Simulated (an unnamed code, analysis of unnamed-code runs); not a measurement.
**V_Sc in monolayer ScCl3: energy, spin and levels**

We look for the structure, spin, formation energy and gap states of neutral V_Sc in monolayer ScCl3. Model: a cell of 32 host atoms with 1 Sc taken out.

Main program and level: unnamed code; plane-wave PAW DFT, PBE; supercells relaxed in a periodic cell with vacuum, the primitive cell and the final single points with the Coulomb interaction cut along the normal.

The database entry behind the starting cell is an old determination (1947), so it need not match the best structure at ambient conditions.

**1. The starting structure**

The cell holds 31 atoms: 7 Sc and 24 Cl. Its edges and angles: a = 12.972 Å, b = 12.972 Å, c = 33.000 Å, α = 90.0°, β = 90.0°, γ = 120.0°. It derives from ScCl3 (ScCl3 monolayer (from R-3)), repeated 2×2×1. Vacuum lies along c. Nearest the centre at fractional (0.500, 0.500, 0.500): Cl30 at 2.51 Å, Cl24 at 2.51 Å, Cl6 at 2.51 Å, Cl20 at 2.51 Å, Cl5 at 2.51 Å, Cl26 at 2.51 Å, Sc2 at 3.74 Å, Sc25 at 3.74 Å.

As a file:

```xyz
31
Lattice="12.9724 0.0000 0.0000 -6.4862 11.2344 0.0000 0.0000 0.0000 33.0000" Properties=species:S:1:pos:R:3
Sc    0.0000    0.0000   16.5002
Sc    3.2431    1.8724   16.4998
Cl   -1.1936    1.6774   15.0724
Cl   -1.1936    5.8122   15.0724
Cl    2.3872    3.7448   15.0724
Cl    1.1936    5.8122   17.9276
Cl    1.1936    1.6774   17.9276
Cl   -2.3872    3.7448   17.9276
Sc   -3.2431    5.6172   16.5002
Sc    0.0000    7.4896   16.4998
Cl   -4.4367    7.2946   15.0724
Cl   -4.4367   11.4294   15.0724
Cl   -0.8559    9.3620   15.0724
Cl   -2.0495   11.4294   17.9276
Cl   -2.0495    7.2947   17.9276
Cl   -5.6303    9.3620   17.9276
Sc    6.4862    0.0000   16.5002
Sc    9.7293    1.8724   16.4998
Cl    5.2926    1.6774   15.0724
Cl    5.2926    5.8122   15.0724
Cl    8.8734    3.7448   15.0724
Cl    7.6798    5.8122   17.9276
Cl    7.6798    1.6774   17.9276
Cl    4.0990    3.7448   17.9276
Sc    6.4862    7.4896   16.4998
Cl    2.0495    7.2946   15.0724
Cl    2.0495   11.4294   15.0724
Cl    5.6303    9.3620   15.0724
Cl    4.4367   11.4294   17.9276
Cl    4.4367    7.2947   17.9276
Cl    0.8559    9.3620   17.9276
```

The cell's shortest repeat is 13.0 Å.

**2. The perfect sheet**

One layer is cut from the bulk crystal and relaxed, atoms and in-plane cell, with the Coulomb interaction cut along the normal so that the layer doesn't feel its images.

Input file cell/input.yaml:

```yaml
crystal:
  lattice:
    - [6.384, 0.0, 0.0]
    - [-3.192, 5.528706, 0.0]
    - [0.0, 0.0, 26.91592]
  atoms:
    - { symbol: Sc, position: [0.0, 0.0, 0.500022] }
    - { symbol: Sc, position: [0.6666667, 0.3333333, 0.499978] }
    - { symbol: Cl, position: [3.33e-05, 0.3333667, 0.4458328] }
    - { symbol: Cl, position: [0.3333333, 0.9999667, 0.4458328] }
    - { symbol: Cl, position: [0.6666333, 0.6666667, 0.4458328] }
    - { symbol: Cl, position: [0.6666333, 0.9999667, 0.5541672] }
    - { symbol: Cl, position: [0.3333333, 0.3333667, 0.5541672] }
    - { symbol: Cl, position: [3.33e-05, 0.6666667, 0.5541672] }
  periodic: [true, true, false]
basis:
  ecutwfc: 420
  xc_grid: 2
hamiltonian:
  xc: pbe
kpoints:
  mp_grid: { grid: [6, 6, 1] }
scf:
  occupations: { method: fermi_dirac, width: 0.02 }
  max_iter: 100
relax:
  f_tol: 0.005
  max_steps: 60
  cell: {}
output:
  forces: true
checkpoint:
  write: "../cell.run"
  compress: false
  write_wavefunctions: false
  write_every: 100000
```

Started as:

```
$ dft run input.yaml --threads 4 --pin off --max-ram 15073MiB --backend cpu --events-out ev --progress --plain --runs-dir out
```

Numbers of over 12 decimals in the logs are rounded to 6 here.

What it wrote:

```text
[... repeated set-up lines and file paths are left out, and long positions are rounded to six places ...]
Warning: crystal.periodic: the lattice vector that does not repeat stood 0.000° off the slab's normal, 26.916 Å along it as the deck builds it. [...]
Warning: the atoms were moved onto the symmetric positions of the space group found under crystal.symmetry.tolerance 1.0e-5 (fractional; [...]
crystal.periodic: the lattice vector that does not repeat stood 0.000° off the slab's normal, 26.916 Å along it as the deck builds it. [...]
Engine: dft, aarch64-unknown-linux-gnu
Pseudopotentials: kind: paw
Pseudopotential: Sc, paw, valence charge 11, recommended cutoff 420 eV (normal), Sc.paw
Pseudopotential: Cl, paw, valence charge 7, recommended cutoff 420 eV (normal), Cl.paw
Functional definition: PBE
  parameter kappa = 0.804
  parameter beta = 0.066725
  exchange = pbe_x(kappa = kappa, mu = beta*pi^2/3)
  correlation = pbe_c(beta = beta)
Crystal: 8 atoms, lattice volume = 1045.863 Å³
Basis set: ecut = 420 eV, 20475 PW (Γ), exchange–correlation on 90×90×400 points (8 copies of the dense FFT grid, shifted against one another)
Bands: 40, of which v1, the nominal top of the filled ones, is band 32 counted from 1 (31 counted from 0)
Symmetry: 6 space group operations
Space group: P-3 (ITA 147), of the structure as read, at distance tolerance 1.0e-4 Å
k-points: 8 of 36
Non-local potential: Sc, projectors of the file, l = 0: 3, l = 1: 2, l = 2: 3, l = 3: 1
Non-local potential: Cl, projectors of the file, l = 0: 2, l = 1: 2, l = 2: 2
PAW form: soft (Blöchl's): semilocal exchange-correlation on the pseudo side does not see the compensation charge
PAW one-centre angular grid: Sc, 590 points (default); XC on 64 Gauss nodes
PAW one-centre angular grid: Cl, 110 points (default); XC on 64 Gauss nodes
Initial density: superposition of atomic densities (neutral atoms: chi_scale 0, normalization atom), corrected by the library's trained network
Initial wavefunctions: pseudopotential atomic-orbital guess
Functional: x = pbe(κ = 0.804, μ = 0.219515), c = pbe(β = 0.066725)
SCF iter   1: F=—  HF=-10765.273664 eV  |F-HF|=—  |Δ(HF+E_count)|=         —  Δρ=3.00e-4  dr2=8.24e-4  ethr=1.77e-3  ⟨swp⟩=9.8  Hψ=1654  notcnv=0
preconditioner: auto → Resta (q_TF=auto, 1.713 Å⁻¹)  ε∞=1.9  [insulator: Δε(μ)=3.292 eV  Ē_g=8.198 eV  σ=0.020 eV  W_gap=1.00  n_scr=94 (ndim 8)  ℏωp=8.0 eV  f_vac=0.776  D(μ)=0.00/eV (n_scr^D=0)  ε∞_Penn≈1.9  vacuum switching on, ρ_ref=4.9e-3 e/Å³]
SCF iter   2: F=—  HF=-10765.275757 eV  |F-HF|=—  |Δ(HF+E_count)|=   2.09e-3  Δρ=1.60e-4  dr2=2.53e-4  ethr=1.29e-6  ⟨swp⟩=4.0  Hψ=1074  notcnv=0  defer=16
[...]
relax step   6: F+E_penalty+E_count = -10765.70340376 eV  Δ(F+E_penalty+E_count) = -3.268e-4 eV  max|allowed force component| = 3.895e-3 eV/Å  Δτ_max = 0.0000 Å  P = +0.007 N/m  Ω = 1079.616 Å³  fix = [c, alpha, beta]  reactions: c +0.000 N/m  stress off target by 7.03e-3 N/m on what of the cell is left free  SCF on the basis re-selected at this cell (its energy is not comparable with the rows above)  (5 SCF iters)
basis re-selected at this cell: Δ(F+E_penalty+E_count) = -3.268e-4 eV, ΔP = +0.000 N/m vs the last step (what re-selecting the basis moved, of the pressure what is left beyond the Pulay correction that the steps carried, after the strain that the cell walked [...]
SCF converged after 5 iterations
Free energy (F): -10765.703404 eV
Harris-Foulkes:  -10765.703404 eV  (|F-HF|=7.25e-9)
Internal energy: -10765.703404 eV  (E = F + TS)
E sigma→0 (E₀):  -10765.703404 eV
Fermi energy:    -6.259124 eV
--- Per-component energies (eV) ---
  E_band       = -1232.526957
  E_kinetic    = 1487.148397
  E_local      = -64433.020630  (includes V_loc(G=0)·N_el)
  E_nonlocal   = 328.278281
  E_hartree    = 31292.772795
  E_xc         = -852.967371
  E_vxc        = -992.277043  (∫ρ·V_xc dr)
  E_paw        = -5863.427455  (= ΣΔE_a)
  E_vpaw       = -208.202396  (= ΣTr[D̂ρ^β])
  E_aug_tail   = 0.000565  (compensation charges beyond the density's cutoff)
  E_ewald      = 27275.512014
  E_smearing   = -0.000000  (= −TS)
  E_closure    = -0.000000  (closes the sum)
  Σ components = -10765.703404   (vs F -10765.703404, Δ=0.00e0)
--- Forces (eV/Å), atoms counted from 1 ---
  atom   1  Sc    -0.00000000     0.00000000    -0.00058044
  atom   2  Sc     0.00000000    -0.00000000     0.00058044
  atom   3  Cl    -0.00034371    -0.00094582    -0.00389535
  atom   4  Cl    -0.00064725     0.00077057    -0.00389535
  atom   5  Cl     0.00099096     0.00017525    -0.00389535
  atom   6  Cl     0.00034371     0.00094582     0.00389535
  atom   7  Cl     0.00064725    -0.00077057     0.00389535
  atom   8  Cl    -0.00099096    -0.00017525     0.00389535
  max |Σ_I F_I| component: 2.39e-18 eV/Å
--- 2D stress c σ (N/m, compression-positive) ---
        0.007025      -0.000000      -0.000000
        0.000000       0.007025      -0.000000
       -0.000000      -0.000000       0.000000
  P = ½ c Tr σ = 0.0070 N/m
--- Relaxed structure (5 steps of the walk, 5 accepted, 1 SCFs on fresh bases) ---
  F+E_penalty+E_count = -10765.70340376 eV   max|allowed force component| = 3.895e-3 eV/Å   (the final SCF, on the basis selected at the relaxed cell)
  cell:  # Å, volume = 1079.6157 Å³
    - [6.486194, 6.876524654523333e-19, 0]
    - [-3.243097, 5.617209, 0]
    - [0, 0, 29.631840087296]
  atoms:
    - { symbol: Sc, position: [-6.478075905509307e-17, -8.0568277964213e-18, 0.454179] }
    - { symbol: Sc, position: [0.666667, 0.333333, 0.454166] }
    - { symbol: Cl, position: [-0.034707, 0.298622, 0.405995] }
    - { symbol: Cl, position: [0.333329, 1.034707, 0.405995] }
    - { symbol: Cl, position: [0.701378, 0.666671, 0.405995] }
    - { symbol: Cl, position: [0.701374, 1.034712, 0.502349] }
    - { symbol: Cl, position: [0.333338, 0.298626, 0.502349] }
    - { symbol: Cl, position: [-0.034712, 0.666662, 0.502349] }
```

Wall time 26 s (4 threads of Arm Neoverse V2, shared host); peak memory 1.6 GiB.

The in-plane vectors went from 6.384 and 6.384 Å, as in the bulk, to 6.486 and 6.486 Å; the layer is 2.86 Å thick between its outer atoms.

**3. Does the sheet stay flat and symmetric?**

The defect-free supercell is relaxed from atoms displaced by 0.08 Å at random. A buckling or a charge-density wave of the sheet itself would otherwise be counted to the defect.

Input file pristine.relax/input.yaml:

```yaml
crystal:
  lattice:
    - [12.9723887557, 0.0, 0.0]
    - [-6.4861943778, 11.2344182102, 0.0]
    - [0.0, 0.0, 15.0]
  atoms:
    - { symbol: Sc, position: [0.0, 0.0, 0.5000124997] }
    - { symbol: Sc, position: [0.3333333333, 0.1666666667, 0.4999875003] }
    - { symbol: Cl, position: [-0.0173534952, 0.1493108498, 0.4048288451] }
    - { symbol: Cl, position: [0.1666643449, 0.5173534952, 0.4048288451] }
[... 22 atom lines left out ...]
    - { symbol: Cl, position: [0.4826465048, 0.6493108498, 0.4048288451] }
    - { symbol: Cl, position: [0.6666643449, 1.0173534952, 0.4048288451] }
    - { symbol: Cl, position: [0.8506891502, 0.8333356551, 0.4048288451] }
    - { symbol: Cl, position: [0.8506868285, 1.0173558169, 0.5951711549] }
    - { symbol: Cl, position: [0.6666689884, 0.6493131715, 0.5951711549] }
    - { symbol: Cl, position: [0.4826441831, 0.8333310116, 0.5951711549] }
basis:
  ecutwfc: 420
  xc_grid: 2
hamiltonian:
  xc: pbe
kpoints:
  mp_grid: { grid: [1, 1, 1] }
scf:
  occupations: { method: fermi_dirac, width: 0.01 }
  max_iter: 100
output:
  forces: true
relax:
  f_tol: 0.015
  max_steps: 100
  random_displacement: { amplitude: 0.08, seed: 1346 }
```

What it wrote:

```text
[...]
Crystal: 32 atoms, lattice volume = 2186.059 Å³
Basis set: ecut = 420 eV, 42723 PW (Γ), exchange–correlation on 180×180×216 points (8 copies of the dense FFT grid, shifted against one another)
Bands: 160, of which v1, the nominal top of the filled ones, is band 128 counted from 1 (127 counted from 0)
Symmetry: 1 space group operations
k-points: 1
[...]
SCF iter   1: F=—  HF=-43062.189544 eV  |F-HF|=—  |Δ(HF+E_count)|=         —  Δρ=5.85e-4  dr2=5.98e-3  ethr=1.77e-3  ⟨swp⟩=5.0  Hψ=615  notcnv=0  defer=8
[...]
SCF iter   6: F=-43062.199326 eV  HF=-43062.199326 eV  |F-HF|=1.27e-8  |Δ(HF+E_count)|=   1.70e-6  Δρ=3.36e-6  dr2=3.74e-7  ethr=1.56e-9  ⟨swp⟩=2.0  Hψ=457  notcnv=0
SCF 1 converged in 6 iterations: F = -43062.199326 eV  dr2 = 3.74e-7
[...]
- { symbol: Cl, position: [-0.017160, 0.149922, 0.404854] }
    - { symbol: Cl, position: [0.167310, 0.517992, 0.405034] }
    - { symbol: Cl, position: [0.351552, 0.334373, 0.404904] }
    - { symbol: Cl, position: [0.351607, 0.518319, 0.595676] }
    - { symbol: Cl, position: [0.167209, 0.150166, 0.595307] }
    - { symbol: Cl, position: [-0.017054, 0.333993, 0.595561] }
    - { symbol: Sc, position: [0.000607, 0.500692, 0.500216] }
    - { symbol: Sc, position: [0.333983, 0.667349, 0.500272] }
    - { symbol: Cl, position: [-0.016839, 0.649910, 0.404905] }
    - { symbol: Cl, position: [0.167150, 1.018478, 0.404671] }
[...]
- { symbol: Sc, position: [0.500365, 0.000679, 0.500153] }
    - { symbol: Sc, position: [0.833707, 0.167345, 0.500271] }
[...]
- { symbol: Sc, position: [0.500769, 0.500811, 0.500367] }
    - { symbol: Sc, position: [0.834069, 0.667478, 0.500258] }
[...]
- { symbol: Cl, position: [0.851290, 0.834035, 0.404928] }
    - { symbol: Cl, position: [0.851303, 1.018181, 0.595495] }
    - { symbol: Cl, position: [0.667451, 0.649918, 0.595686] }
    - { symbol: Cl, position: [0.482981, 0.834136, 0.595560] }
[key lines of the parts left out:]
SCF converged after 6 iterations
Free energy (F): -43062.743960 eV
Fermi energy:    -2.493471 eV
```

Elapsed: 23 s, on 4 threads; peak memory 1.6 GiB; 90 s of CPU time.

At the zone centre alone the symmetric supercell lies within 3 meV an atom of the primitive cell's dense mesh.

It returns to the energy of the symmetric cell, so the symmetric sheet is kept as the host.

**4. Band edges against the vacuum level**

With the interaction cut along the normal, the potential far from the sheet is the zero of energy, so band edges and defect states of different cells share one scale, as long as a cell has no dipole along the normal.

Input file host/input.yaml:

```yaml
crystal:
  lattice:
    - [6.4861943778, 0.0, 0.0]
    - [-3.2430971889, 5.6172091051, 0.0]
    - [0.0, 0.0, 33.0]
  atoms:
    - { symbol: Sc, position: [0.0, 0.0, 0.5000056817] }
    - { symbol: Sc, position: [0.6666666667, 0.3333333333, 0.4999943183] }
    - { symbol: Cl, position: [-0.0347069903, 0.2986216995, 0.4567403841] }
    - { symbol: Cl, position: [0.3333286898, 1.0347069903, 0.4567403841] }
    - { symbol: Cl, position: [0.7013783005, 0.6666713102, 0.4567403841] }
    - { symbol: Cl, position: [0.701373657, 1.0347116338, 0.5432596159] }
    - { symbol: Cl, position: [0.3333379768, 0.298626343, 0.5432596159] }
    - { symbol: Cl, position: [-0.0347116338, 0.6666620232, 0.5432596159] }
  periodic: [true, true, false]
basis:
  ecutwfc: 420
  xc_grid: 2
hamiltonian:
  xc: pbe
kpoints:
  mp_grid: { grid: [2, 2, 1] }
  band_path: { path: [VBM, CBM], npoints: 1 }
scf:
  occupations: { method: fixed }
  max_iter: 100
output:
  forces: true
  eigenvalues: true
  write_potential: true
  volumetric_format: npy
```

What it wrote:

```text
[...]
Crystal: 8 atoms, lattice volume = 1202.332 Å³
Basis set: ecut = 420 eV, 23403 PW (Γ), exchange–correlation on 90×90×450 points (8 copies of the dense FFT grid, shifted against one another)
Bands: 40, of which v1, the nominal top of the filled ones, is band 32 counted from 1 (31 counted from 0)
Symmetry: 12 space group operations
[...]
k-points: 2 of 4
[...]
SCF iter   1: F=—  HF=-10765.683558 eV  |F-HF|=—  |Δ(HF+E_count)|=         —  Δρ=3.84e-4  dr2=1.10e-3  ethr=1.77e-3  ⟨swp⟩=4.0  Hψ=314  notcnv=0  defer=9
[...]
SCF iter   6: F=-10765.685964 eV  HF=-10765.685964 eV  |F-HF|=4.35e-9  |Δ(HF+E_count)|=   3.25e-7  Δρ=1.83e-6  dr2=4.91e-8  ethr=1.56e-10  ⟨swp⟩=21.5  Hψ=849  notcnv=0
SCF 1 converged in 6 iterations: F = -10765.685964 eV  dr2 = 4.91e-8
[...]
NSCF: frozen V_eff on 7 k-points
[...]
WARN: The output density's exchange-correlation potential varies sharply where the density is thin. Do not read a vacuum level from v_tot or v_xc, or from such a field of the output density. [...]
SCF converged after 6 iterations
Free energy (F): -10765.685964 eV
[...]
Internal energy: -10765.685964 eV  (E = F + TS)
E sigma→0 (E₀):  -10765.685964 eV
Fermi energy:    -8.206292 eV
[...]
--- Forces (eV/Å), atoms counted from 1 ---
  atom   1  Sc     0.00000000     0.00000000    -0.00000000
  atom   2  Sc     0.00000000    -0.00000000     0.00000000
  atom   3  Cl     0.00036437     0.00063111    -0.00912731
  atom   4  Cl     0.00036437    -0.00063111    -0.00912731
  atom   5  Cl    -0.00072874    -0.00000000    -0.00912731
  atom   6  Cl    -0.00036437    -0.00063111     0.00912731
  atom   7  Cl    -0.00036437     0.00063111     0.00912731
  atom   8  Cl     0.00072874     0.00000000     0.00912731
  max |Σ_I F_I| component: 6.94e-18 eV/Å
--- Band table (eV) ---
[...]
```

Run time: 10 s. Hardware: 4 threads; peak memory 1.3 GiB.

In the SCF lines HF is the Harris–Foulkes energy and dr2 the Hartree energy of the density residual, in eV; the loop may stop once dr2 is under the threshold and the program's other checks hold. Hψ counts applications of the Hamiltonian.

The band edges were searched for over the zone, on the density of this mesh. The valence top lies 8.21 eV and the conduction bottom 4.29 eV below the vacuum level: a gap of 3.92 eV.

(Continued in part 2 of 3.)

[Logs are printed without paths, hosts, clocks, repeated set-up lines and the standing remarks that a program may print on its own settings, such as how far it seeks lower states.]

[Hosts, paths, dates, database ids (printed as entryN), source tags and the programs' standing remarks are cut or masked in the printed files.]

[Maps of the electrostatic potential energy from the unnamed code leave out the sawtooth potential of an applied field or a dipole correction, so their vacuum need not be flat.]
